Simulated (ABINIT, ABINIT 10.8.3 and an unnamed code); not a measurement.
# InP (F-43m): one GW calculation in two programs

Wanted: a cross-check of GW on InP (F-43m) between programs and kinds of potentials.

Main program and level: ABINIT 10.8.3 and the unnamed code; PBE and many-body steps on it, plane waves.

## 1. Starting point

Symmetry: F-43m, No. 216, cubic system. The conventional cell has a = 5.869 Å, b = 5.869 Å, c = 5.869 Å, α = 90.00°, β = 90.00°, γ = 90.00°. Nearest to In lie 4 P at 2.54 Å. P has 4 In at 2.54 Å nearest. Farther neighbours are not listed.

The cell and positions come from the Crystallography Open Database and are kept as given unless a step says otherwise.

## 2. Empty states on the mesh, 4×4×4 mesh, 345 bands

This step: ABINIT 10.8.3; DFT, PBE, plane waves, norm-conserving pseudopotentials.

The sums over transitions need many empty states on a uniform mesh; this step solves for them.

Input file run.abi:

```
acell 3*1.0 Angstrom
rprim 
  -0.000000000000 2.934350000000 2.934350000000
  2.934350000000 -0.000000000000 2.934350000000
  2.934350000000 2.934350000000 -0.000000000000
ntypat 2
znucl 49 15
natom 2
typat 1 2
xred 
  0.000000000000 0.000000000000 0.000000000000
  0.250000000000 0.250000000000 0.250000000000
pp_dirpath "pseudos"
pseudos "In.upf, P.upf"
ecut 33
ngkpt 4 4 4
nshiftk 1
shiftk 0 0 0
kptopt 1
chksymbreak 0
irdden 1
istwfk *1
nband 345
prtvol 0
optdriver 6
gwr_task "HDIAGO"
paral_kgb 0
occopt 1
indata_prefix "in"
outdata_prefix "out"
tmpdata_prefix "tmp"
```

Started as:

```bash
OMP_NUM_THREADS=1 mpirun -n 8 abinit run.abi > log
```

Numbers of over 12 decimals in the logs are rounded to 6 here.

The program printed:

```text
.Version 10.8.3 of ABINIT. v10.8.2 released Aug 2026.

 Symmetries : space group F-4 3 m (#216); Bravais cF (face-center cubic)
[... echo of the input left out ...]
== DATASET  1 ==================================================================
-   mpi_nproc: 8, omp_nthreads: 1 (-1 if OMP is not activated)

--- !DatasetInfo
iteration_state: {dtset: 1, }
dimensions: {natom: 2, nkpt: 8, mband: 345, nsppol: 1, nspinor: 1, nspden: 1, mpw: 3119, }
cutoff_energies: {ecut:  33.0, pawecutdg:  -1.0, }
[...]
Direct band gap semiconductor
 Fundamental gap:     0.688 (eV)
   VBM:     4.922 (eV) at k: [ 0.0000E+00,  0.0000E+00,  0.0000E+00]
   CBM:     5.610 (eV) at k: [ 0.0000E+00,  0.0000E+00,  0.0000E+00]
 Direct gap:         0.688 (eV) at k: [ 0.0000E+00,  0.0000E+00,  0.0000E+00]

== END DATASET(S) ==============================================================
================================================================================

 -outvars: echo values of variables after computation  --------
           etotal      0.0000000000E+00
            nband         345
             nkpt           8
          spgroup         216
 [... the other variables as echoed above ...]

 Calculation completed.
```

This step gave:

```
gap                                                           : 0.6876 eV
k of the valence top                                          : 0, 0, 0
k of the conduction bottom                                    : 0, 0, 0
least direct gap                                              : 0.6876 eV
k points computed                                             : 8
lowest point of the top converged band, above the valence top : 189.0861 eV
```

On this mesh the gap is 0.688 eV.

The density comes from a self-consistent run that is not shown.

## 3. Screening, 4×4×4 mesh, 145 bands, screening to 176.9 eV

The RPA dielectric matrix is built and inverted for each q.

This step: RPA screening on PBE, plane waves, norm-conserving pseudopotentials.

Edit run.abi of step 2 so:

```diff
@@ -20,10 +20,11 @@
 chksymbreak 0
-irdden 1
 istwfk *1
-nband 345
-prtvol 0
-optdriver 6
-gwr_task "HDIAGO"
-paral_kgb 0
 occopt 1
+irdwfk 1
+optdriver 3
+nband 145
+ecuteps 6.5
+inclvkb 2
+awtr 1
+symchi 1
 indata_prefix "in"
```

The program printed:

```text
.Version 10.8.3 of ABINIT. v10.8.2 released Aug 2026.

 Symmetries : space group F-4 3 m (#216); Bravais cF (face-center cubic)
[... echo of the input left out ...]
== DATASET  1 ==================================================================
-   mpi_nproc: 8, omp_nthreads: 1 (-1 if OMP is not activated)

--- !DatasetInfo
iteration_state: {dtset: 1, }
dimensions: {natom: 2, nkpt: 8, mband: 145, nsppol: 1, nspinor: 1, nspden: 1, mpw: 3119, }
cutoff_energies: {ecut:  33.0, pawecutdg:  -1.0, }
electrons: {nelect:   2.60000000E+01, charge:   0.00000000E+00, occopt:   1.00000000E+00, tsmear:   1.00000000E-02, }

 SCREENING: Calculation of the susceptibility and dielectric matrices

 Based on a program developped by R.W. Godby, V. Olevano, G. Onida, and L. Reining.
 Incorporated in ABINIT by V. Olevano, G.-M. Rignanese, and M. Torrent.
.Using double precision arithmetic ; gwpc =  8

[... cell and pseudopotentials left out ...]
--------------------------------------------------------------------------------

 ==== K-mesh for the wavefunctions ====
 Number of points in the irreducible wedge :     8
[... list of points left out ...]
 Together with 24 symmetry operations and time-reversal symmetry
 yields    64 points in the full Brillouin Zone.

 ==== Q-mesh for the screening function ====
 Number of points in the irreducible wedge :     8
[... list of points left out ...]
 Together with 24 symmetry operations and time-reversal symmetry
 yields    64 points in the full Brillouin Zone.

 setmesh: FFT mesh size selected  =    30x   30x   30
          total number of points  =        27000

 vcoul_init : cutoff-mode = AUXILIARY_FUNCTION
 q-points for optical limit:   1
     1)      0.000010    0.000020    0.000030

- screening: taking advantage of time-reversal symmetry
- Maximum band index for partially occupied states nbvw = 13
- Remaining bands to be divided among processors   nbcw = 132
- Number of bands treated by each node ~16

 Number of electrons calculated from density =   26.0000; Expected =   26.0000
 average of density, n =  0.076245
 r_s =    1.4630
 omega_plasma =   26.6355 [eV]

 calculating chi0 at frequencies [eV] :
  1    0.000000E+00    0.000000E+00
  2    0.000000E+00    2.663552E+01

--------------------------------------------------------------------------------
  q-point number  1        q = ( 0.000000, 0.000000, 0.000000) [r.l.u.]
--------------------------------------------------------------------------------
[... chi0 elements left out ...]
 For q-point:  0.000010 0.000020 0.000030
  dielectric constant =  47.1961
  dielectric constant without local fields =  49.8094

  Average fulfillment of the sum rule on Im[epsilon] for q-point    1 :     70.87  [%]
[... wings left out ...]
  q-point number  2        q = ( 0.250000, 0.000000, 0.000000) [r.l.u.]
--------------------------------------------------------------------------------
[... chi0 elements left out ...]
  Average fulfillment of the sum rule on Im[epsilon] for q-point    2 :     81.63  [%]

 [... 6 further q-points ...]
```

Numbers from this step:

```yaml
eps_infinity_with_local_fields_on_this_mesh_along_the_program_s_q_direction: 47.20
the_same_without_local_fields: 49.81
plasma_frequency: 26.64 eV
plane_waves_in_the_screening_matrix: 283
```

Local fields lower ε∞ by 5 %. On a Γ-centred mesh this coarse the value itself is usually too large, while a short band sum pulls it down.

## 4. ABINIT, norm-conserving, Godby-Needs plasmon pole

The self-energy is evaluated for the states that the input lists, and the levels follow from it, in one-shot runs by the linearised quasiparticle equation.

This step: G0W0 on PBE, plane waves, norm-conserving pseudopotentials.

Edit run.abi of step 3 so:

```diff
@@ -23,8 +23,15 @@
 irdwfk 1
-optdriver 3
+optdriver 4
 nband 145
+gwcalctyp 0
+ecutsigx 33
+symsigma 1
+nkptgw 1
+kptgw 
+  0.0000000000 0.0000000000 0.0000000000
+bdgw 
+  11 17
 ecuteps 6.5
-inclvkb 2
-awtr 1
-symchi 1
+irdscr 1
+ppmodel 1
 indata_prefix "in"
```

The program printed:

```text
.Version 10.8.3 of ABINIT. v10.8.2 released Aug 2026.

 Symmetries : space group F-4 3 m (#216); Bravais cF (face-center cubic)
[... echo of the input left out ...]
== DATASET  1 ==================================================================
-   mpi_nproc: 8, omp_nthreads: 1 (-1 if OMP is not activated)

--- !DatasetInfo
iteration_state: {dtset: 1, }
dimensions: {natom: 2, nkpt: 8, mband: 145, nsppol: 1, nspinor: 1, nspden: 1, mpw: 3119, }
cutoff_energies: {ecut:  33.0, pawecutdg:  -1.0, }
electrons: {nelect:   2.60000000E+01, charge:   0.00000000E+00, occopt:   1.00000000E+00, tsmear:   1.00000000E-02, }

 SIGMA: Calculation of the GW corrections

 Based on a program developped by R.W. Godby, V. Olevano, G. Onida, and L. Reining.
 Incorporated in ABINIT by V. Olevano, G.-M. Rignanese, and M. Torrent.
.Using double precision arithmetic ; gwpc =  8

[... cell and pseudopotentials left out ...]
--------------------------------------------------------------------------------

 ==== K-mesh for the wavefunctions ====
 Number of points in the irreducible wedge :     8
[... list of points left out ...]
 Together with 24 symmetry operations and time-reversal symmetry
 yields    64 points in the full Brillouin Zone.

 ==== Q-mesh for screening function ====
 Number of points in the irreducible wedge :     8
[... list of points left out ...]
 Together with 24 symmetry operations and time-reversal symmetry
 yields    64 points in the full Brillouin Zone.

 vcoul_init : cutoff-mode = AUXILIARY_FUNCTION
 q-points for optical limit:   1
     1)      0.000010    0.000020    0.000030
 setmesh: FFT mesh size selected  =    45x   45x   45
          total number of points  =        91125

 Number of electrons calculated from density =   26.0000; Expected =   26.0000
 average of density, n =  0.076245
 r_s =    1.4630
 omega_plasma =   26.6355 [eV]

 === KS Band Gaps ===
  >>>> For spin  1
   Minimum direct gap =   0.6876 [eV], located at k-point      :   0.0000  0.0000  0.0000
   Fundamental gap    =   0.6876 [eV], Top of valence bands at :   0.0000  0.0000  0.0000
                                       Bottom of conduction at :   0.0000  0.0000  0.0000
 SIGMA fundamental parameters:
 PLASMON POLE MODEL  1
 number of plane-waves for SigmaX                 3119
 number of plane-waves for SigmaC and W            283
 number of plane-waves for wavefunctions          3119
 number of bands                                   145
 number of independent spin polarizations            1
 number of spinorial components                      1
 number of k-points in IBZ                           8
 number of q-points in IBZ                           8
 number of symmetry operations                      24
 number of k-points in BZ                           64
 number of q-points in BZ                           64
 number of frequencies for dSigma/dE                 9
 frequency step for dSigma/dE [eV]                0.25
 number of omega for Sigma on real axis              0
 max omega for Sigma on real axis  [eV]           0.00
 zcut for avoiding poles [eV]                     0.10

 EPSILON^-1 parameters (SCR file):
 dimension of the eps^-1 matrix on file            283
 dimension of the eps^-1 matrix used               283
 number of plane-waves for wavefunctions          3119
 number of bands                                   145
 number of q-points in IBZ                           8
 number of frequencies                               2
 number of real frequencies                          1
 number of imag frequencies                          1

 matrix elements of self-energy operator (all in [eV])

 Perturbative Calculation

--- !SelfEnergy_ee
iteration_state: {dtset: 1, }
kpoint     : [   0.000,    0.000,    0.000, ]
spin       : 1
KS_gap     :    0.688
QP_gap     :    1.348
Delta_QP_KS:    0.660
data: !SigmaeeData |
     Band     E0 <VxcDFT>   SigX SigC(E0)      Z dSigC/dE  Sig(E)    E-E0       E
       11   4.922 -12.904 -14.799   1.125   0.775  -0.290 -13.501  -0.597   4.326
       12   4.922 -12.904 -14.799   1.125   0.775  -0.290 -13.501  -0.597   4.326
       13   4.922 -12.904 -14.799   1.125   0.775  -0.290 -13.501  -0.597   4.326
       14   5.610 -11.727  -7.731  -3.915   0.790  -0.266 -11.663   0.064   5.674
       15   9.010 -10.776  -6.305  -4.288   0.795  -0.258 -10.631   0.145   9.155
       16   9.010 -10.776  -6.305  -4.288   0.795  -0.258 -10.631   0.145   9.155
       17   9.010 -10.776  -6.305  -4.288   0.795  -0.258 -10.631   0.145   9.155

== END DATASET(S) ==============================================================
================================================================================

 -outvars: echo values of variables after computation  --------
           etotal      0.0000000000E+00
            nband         145
             nkpt           8
          spgroup         216
 [... the other variables as echoed above ...]

 Calculation completed.
```

Numbers from this step:

```yaml
g0w0_gap_on_the_points_computed: 1.348 eV
starting_gap_on_the_mesh: 0.6876 eV
k_of_the_valence_top: 0, 0, 0
k_of_the_conduction_bottom: 0, 0, 0
z_at_the_valence_top: 0.775
z_at_the_conduction_bottom: 0.79
least_direct_g0w0_gap_on_the_computed_points: 1.348 eV
```

The gap on the mesh goes from 0.69 eV to 1.35 eV, a correction of +0.66 eV.

## 5. The unnamed code, norm-conserving, Godby-Needs plasmon pole

This step: unnamed code; G0W0 on PBE, plane waves, norm-conserving pseudopotentials.

Now the one-shot GW correction: screening in the RPA, then the self-energy of the levels asked for.

Input file input.yaml:

```yaml
crystal:
  lattice:
    - [0.0, 2.93435, 2.93435]
    - [2.93435, 0.0, 2.93435]
    - [2.93435, 2.93435, 0.0]
  atoms:
    - { symbol: In, position: [0.0, 0.0, 0.0] }
    - { symbol: P, position: [0.25, 0.25, 0.25] }
kpoints:
  mp_grid: { grid: [4, 4, 4] }
hamiltonian:
  xc: pbe
  pseudopotentials: { kind: nc, accuracy: stringent }
scf:
  occupations: { method: fixed }
gw:
  n_empty_bands: 132
  ecut_chi: 176.87
  qp_bands: [v2, c2]
  qp_kpoints: [[0.0, 0.0, 0.0]]
  screening: { model: godby_needs }
  pair_densities: pseudo
  plasmon_pole_fit_frequency: 26.6355
basis:
  ecutwfc: 897.98
```

Started as:

```bash
dft run input.yaml --threads 8 --pin off --max-ram 14745MiB --backend cpu --events-out ev --progress --plain --runs-dir out
```

The program printed:

```text
Warning: basis.ecutwfc = 897.98 eV is below the records' recommended 1115.666836 eV, and the density's cutoff is lower with it unless basis.ecutrho_ratio is high enough to keep the records' density cutoff: compare with a run at a higher cutoff
Engine: dft, x86_64-unknown-linux-gnu
Pseudopotentials: kind: nc
Pseudopotential: In, nc, valence charge 21, recommended cutoff 1115.666836 eV (normal), In.nc.paw (PseudoDojo's, or run here from an input of PseudoDojo's; its table is named by hamiltonian.pseudopotentials.accuracy)
Pseudopotential: P, nc, valence charge 5, recommended cutoff 598.650497 eV (normal), P.nc.paw (PseudoDojo's, or run here from an input of PseudoDojo's; its table is named by hamiltonian.pseudopotentials.accuracy)
Functional definition: PBE
  parameter kappa = 0.804
  parameter beta = 0.066725
  exchange = pbe_x(kappa = kappa, mu = beta*pi^2/3)
  correlation = pbe_c(beta = beta)
Crystal: 2 atoms, lattice volume = 50.532 Å³
Basis set: ecut = 897.98 eV, 3119 PW (Γ)
Bands: 17, of which v1, the nominal top of the filled ones, is band 13 counted from 1 (12 counted from 0)
Symmetry: 24 space group operations
Space group: F-43m (ITA 216), of the structure as read, at distance tolerance 3.7e-5 Å
k-points: 8 of 64 (time reversal used)
Non-local potential: In, projectors of the file, l = 0: 2, l = 1: 2, l = 2: 2
Non-local potential: P, projectors of the file, l = 0: 2, l = 1: 2, l = 2: 2
Initial density: superposition of atomic densities (chi_scale 0.1, normalization cell, long waves kept (reshape's long-wave potential 0.00 eV rms))
Initial wavefunctions: pseudopotential atomic-orbital guess
Functional: x = pbe(κ = 0.804, μ = 0.219515), c = pbe(β = 0.066725)
SCF iter   1: F=—  HF=-5616.072808 eV  |F-HF|=—  |Δ(HF+E_count)|=         —  Δρ=3.55e-2  dr2=9.26e-1  ethr=3.10e-3  ⟨swp⟩=5.1  Hψ=618  notcnv=0  defer=11
preconditioner: auto → none  [insulator: Δε(μ)=0.962 eV  Ē_g=14.486 eV  n_scr=14 (ndim 8)  ℏωp=22.2 eV  f_vac=0.001  ε∞_Penn≈3.3]
SCF iter   2: F=—  HF=-5615.845992 eV  |F-HF|=—  |Δ(HF+E_count)|=   2.27e-1  Δρ=1.61e-2  dr2=8.69e-2  ethr=3.10e-3  ⟨swp⟩=3.0  Hψ=260  notcnv=0  defer=12
SCF iter   3: F=—  HF=-5615.839372 eV  |F-HF|=—  |Δ(HF+E_count)|=   6.62e-3  Δρ=6.69e-3  dr2=1.44e-2  ethr=3.34e-4  ⟨swp⟩=2.5  Hψ=193  notcnv=0  defer=12
SCF iter   4: F=—  HF=-5615.840724 eV  |F-HF|=—  |Δ(HF+E_count)|=   1.35e-3  Δρ=6.58e-4  dr2=1.01e-4  ethr=5.55e-5  ⟨swp⟩=2.5  Hψ=204  notcnv=0  defer=12
SCF iter   5: F=—  HF=-5615.840878 eV  |F-HF|=—  |Δ(HF+E_count)|=   1.54e-4  Δρ=2.11e-4  dr2=8.30e-6  ethr=3.88e-7  ⟨swp⟩=2.2  Hψ=212  notcnv=0  defer=12
SCF iter   6: F=—  HF=-5615.840884 eV  |F-HF|=—  |Δ(HF+E_count)|=   5.56e-6  Δρ=6.99e-5  dr2=8.67e-7  ethr=3.19e-8  ⟨swp⟩=2.2  Hψ=216  notcnv=0  defer=10
SCF iter   7: F=-5615.840884 eV  HF=-5615.840884 eV  |F-HF|=1.28e-8  |Δ(HF+E_count)|=   3.37e-7  Δρ=1.71e-5  dr2=4.10e-8  ethr=3.85e-10  ⟨swp⟩=5.9  Hψ=626  notcnv=0
SCF 1 converged in 7 iterations: F = -5615.840884 eV  dr2 = 4.10e-8
NSCF: frozen V_eff on 8 k-points
G₀W₀ screening: q 1/8
[... further progress lines ...]
NSCF: frozen V_eff on 1 k-points
SCF converged after 7 iterations
Free energy (F): -5615.840884 eV
Harris-Foulkes:  -5615.840884 eV  (|F-HF|=1.28e-8)
Internal energy: -5615.840884 eV  (E = F + TS)
E sigma→0 (E₀):  -5615.840884 eV
Fermi energy:    8.298717 eV
--- Per-component energies (eV) ---
  E_band       = -634.306186
  E_kinetic    = 1910.962526
  E_local      = -5477.380665  (includes V_loc(G=0)·N_el)
  E_nonlocal   = -430.667982
  E_hartree    = 2029.245050
  E_xc         = -820.244459
  E_vxc        = -695.709209  (∫ρ·V_xc dr)
  E_ewald      = -2827.755353
  E_smearing   = -0.000000  (= −TS)
  E_closure    = 0.000000  (closes the sum)
  Σ components = -5615.840884   (vs F -5615.840884, Δ=0.00e0)
--- Band table (eV; the first three rows and the last of 8) ---
  k-point 0: bands = [... 9 lower, -3.1969, 8.2987, 8.2987, 8.2987, 8.9748, 12.3595, 12.3595, 12.3595]
  k-point 1: bands = [... 9 lower, -2.5248, 4.8523, 7.7418, 7.7418, 10.0660, 13.0594, 13.0594, 13.6085]
  k-point 2: bands = [... 9 lower, -1.4841, 2.5701, 7.3285, 7.3285, 9.7704, 13.0785, 13.0785, 15.3957]
  k-point 7: bands = [... 9 lower, -0.7540, 2.6933, 5.3514, 5.3919, 12.5783, 12.6549, 13.8341, 14.4962]
--- G₀W₀: ω_p = 26.6355 eV, 64 q-points, 132 empty bands' worth ---
  eigenvalues of the whole cell's RPA ε∞ on this k-mesh (on a slab, of 1 + 4πα/V) = 47.5570, 47.5570, 47.5570; static W/v taken at q = 0 is 0.021027
  GN-PPA: 1264608/4659793 pairs with Re ω̃² < 0 across q-mesh
    ik  band        ε_KS         Σx   Σc(E_QP)       V_xc       Z   E_QP_lin       E_QP  E_QP is
     0    12      8.2987   -14.8922     1.3857   -12.8924  0.7730     7.6824     7.6846  root
     0    13      8.2987   -14.8922     1.3857   -12.8924  0.7730     7.6824     7.6846  root
     0    14      8.9748    -7.7406    -3.9994   -11.7361  0.7894     8.9710     8.9710  root
     0    15     12.3595    -6.3171    -4.3604   -10.7792  0.7928    12.4613    12.4612  root
```

The job ended after 5.4 s (8 threads; peak memory 1.2 GiB; 37 s of CPU time).

In the SCF lines HF is the Harris–Foulkes energy and dr2 the Hartree energy of the density residual, in eV; the loop may stop once dr2 is under the threshold and the program's other checks hold. Hψ counts applications of the Hamiltonian.

This step gave:

| Quantity | Value |
| --- | --- |
| G0W0 gap on the points computed | 1.286 eV |
| starting gap on the mesh | 0.6761 eV |
| Z at the valence top | 0.7730 |
| Z at the conduction bottom | 0.7894 |
| k of the valence top | 0, 0, 0 |
| k of the conduction bottom | 0, 0, 0 |
| gap by the linearised equation | 1.289 eV |

Against G0W0 in ABINIT (4×4×4 mesh, 145 bands, screening to 176.9 eV, Godby-Needs plasmon pole), the gap moves by −0.062 eV.

(Continued in part 2 of 2.)

[Paths, hosts, dates, memory and timing lines, banners, echoed tables and standing remarks are left out of the program output.]

[Logs are printed without paths, hosts, clocks, repeated set-up lines and the standing remarks that a program may print on its own settings, such as how far it seeks lower states.]

[Runs of the session that timed out or met a known fault of the program may be left out.]

[Hosts, paths, dates, database ids (printed as entryN), source tags and the programs' standing remarks are cut or masked in the printed files.]

[G0W0 gaps are taken among the corrected bands and points alone; a level outside them can change the order at an edge.]

[Where the unnamed code stands beside ABINIT at settings called matched, ABINIT's density can come from a denser mesh and the files from another edition; pairs whose starting gaps differed by over 0.03 eV were left out, so agreement reads better than it is.]
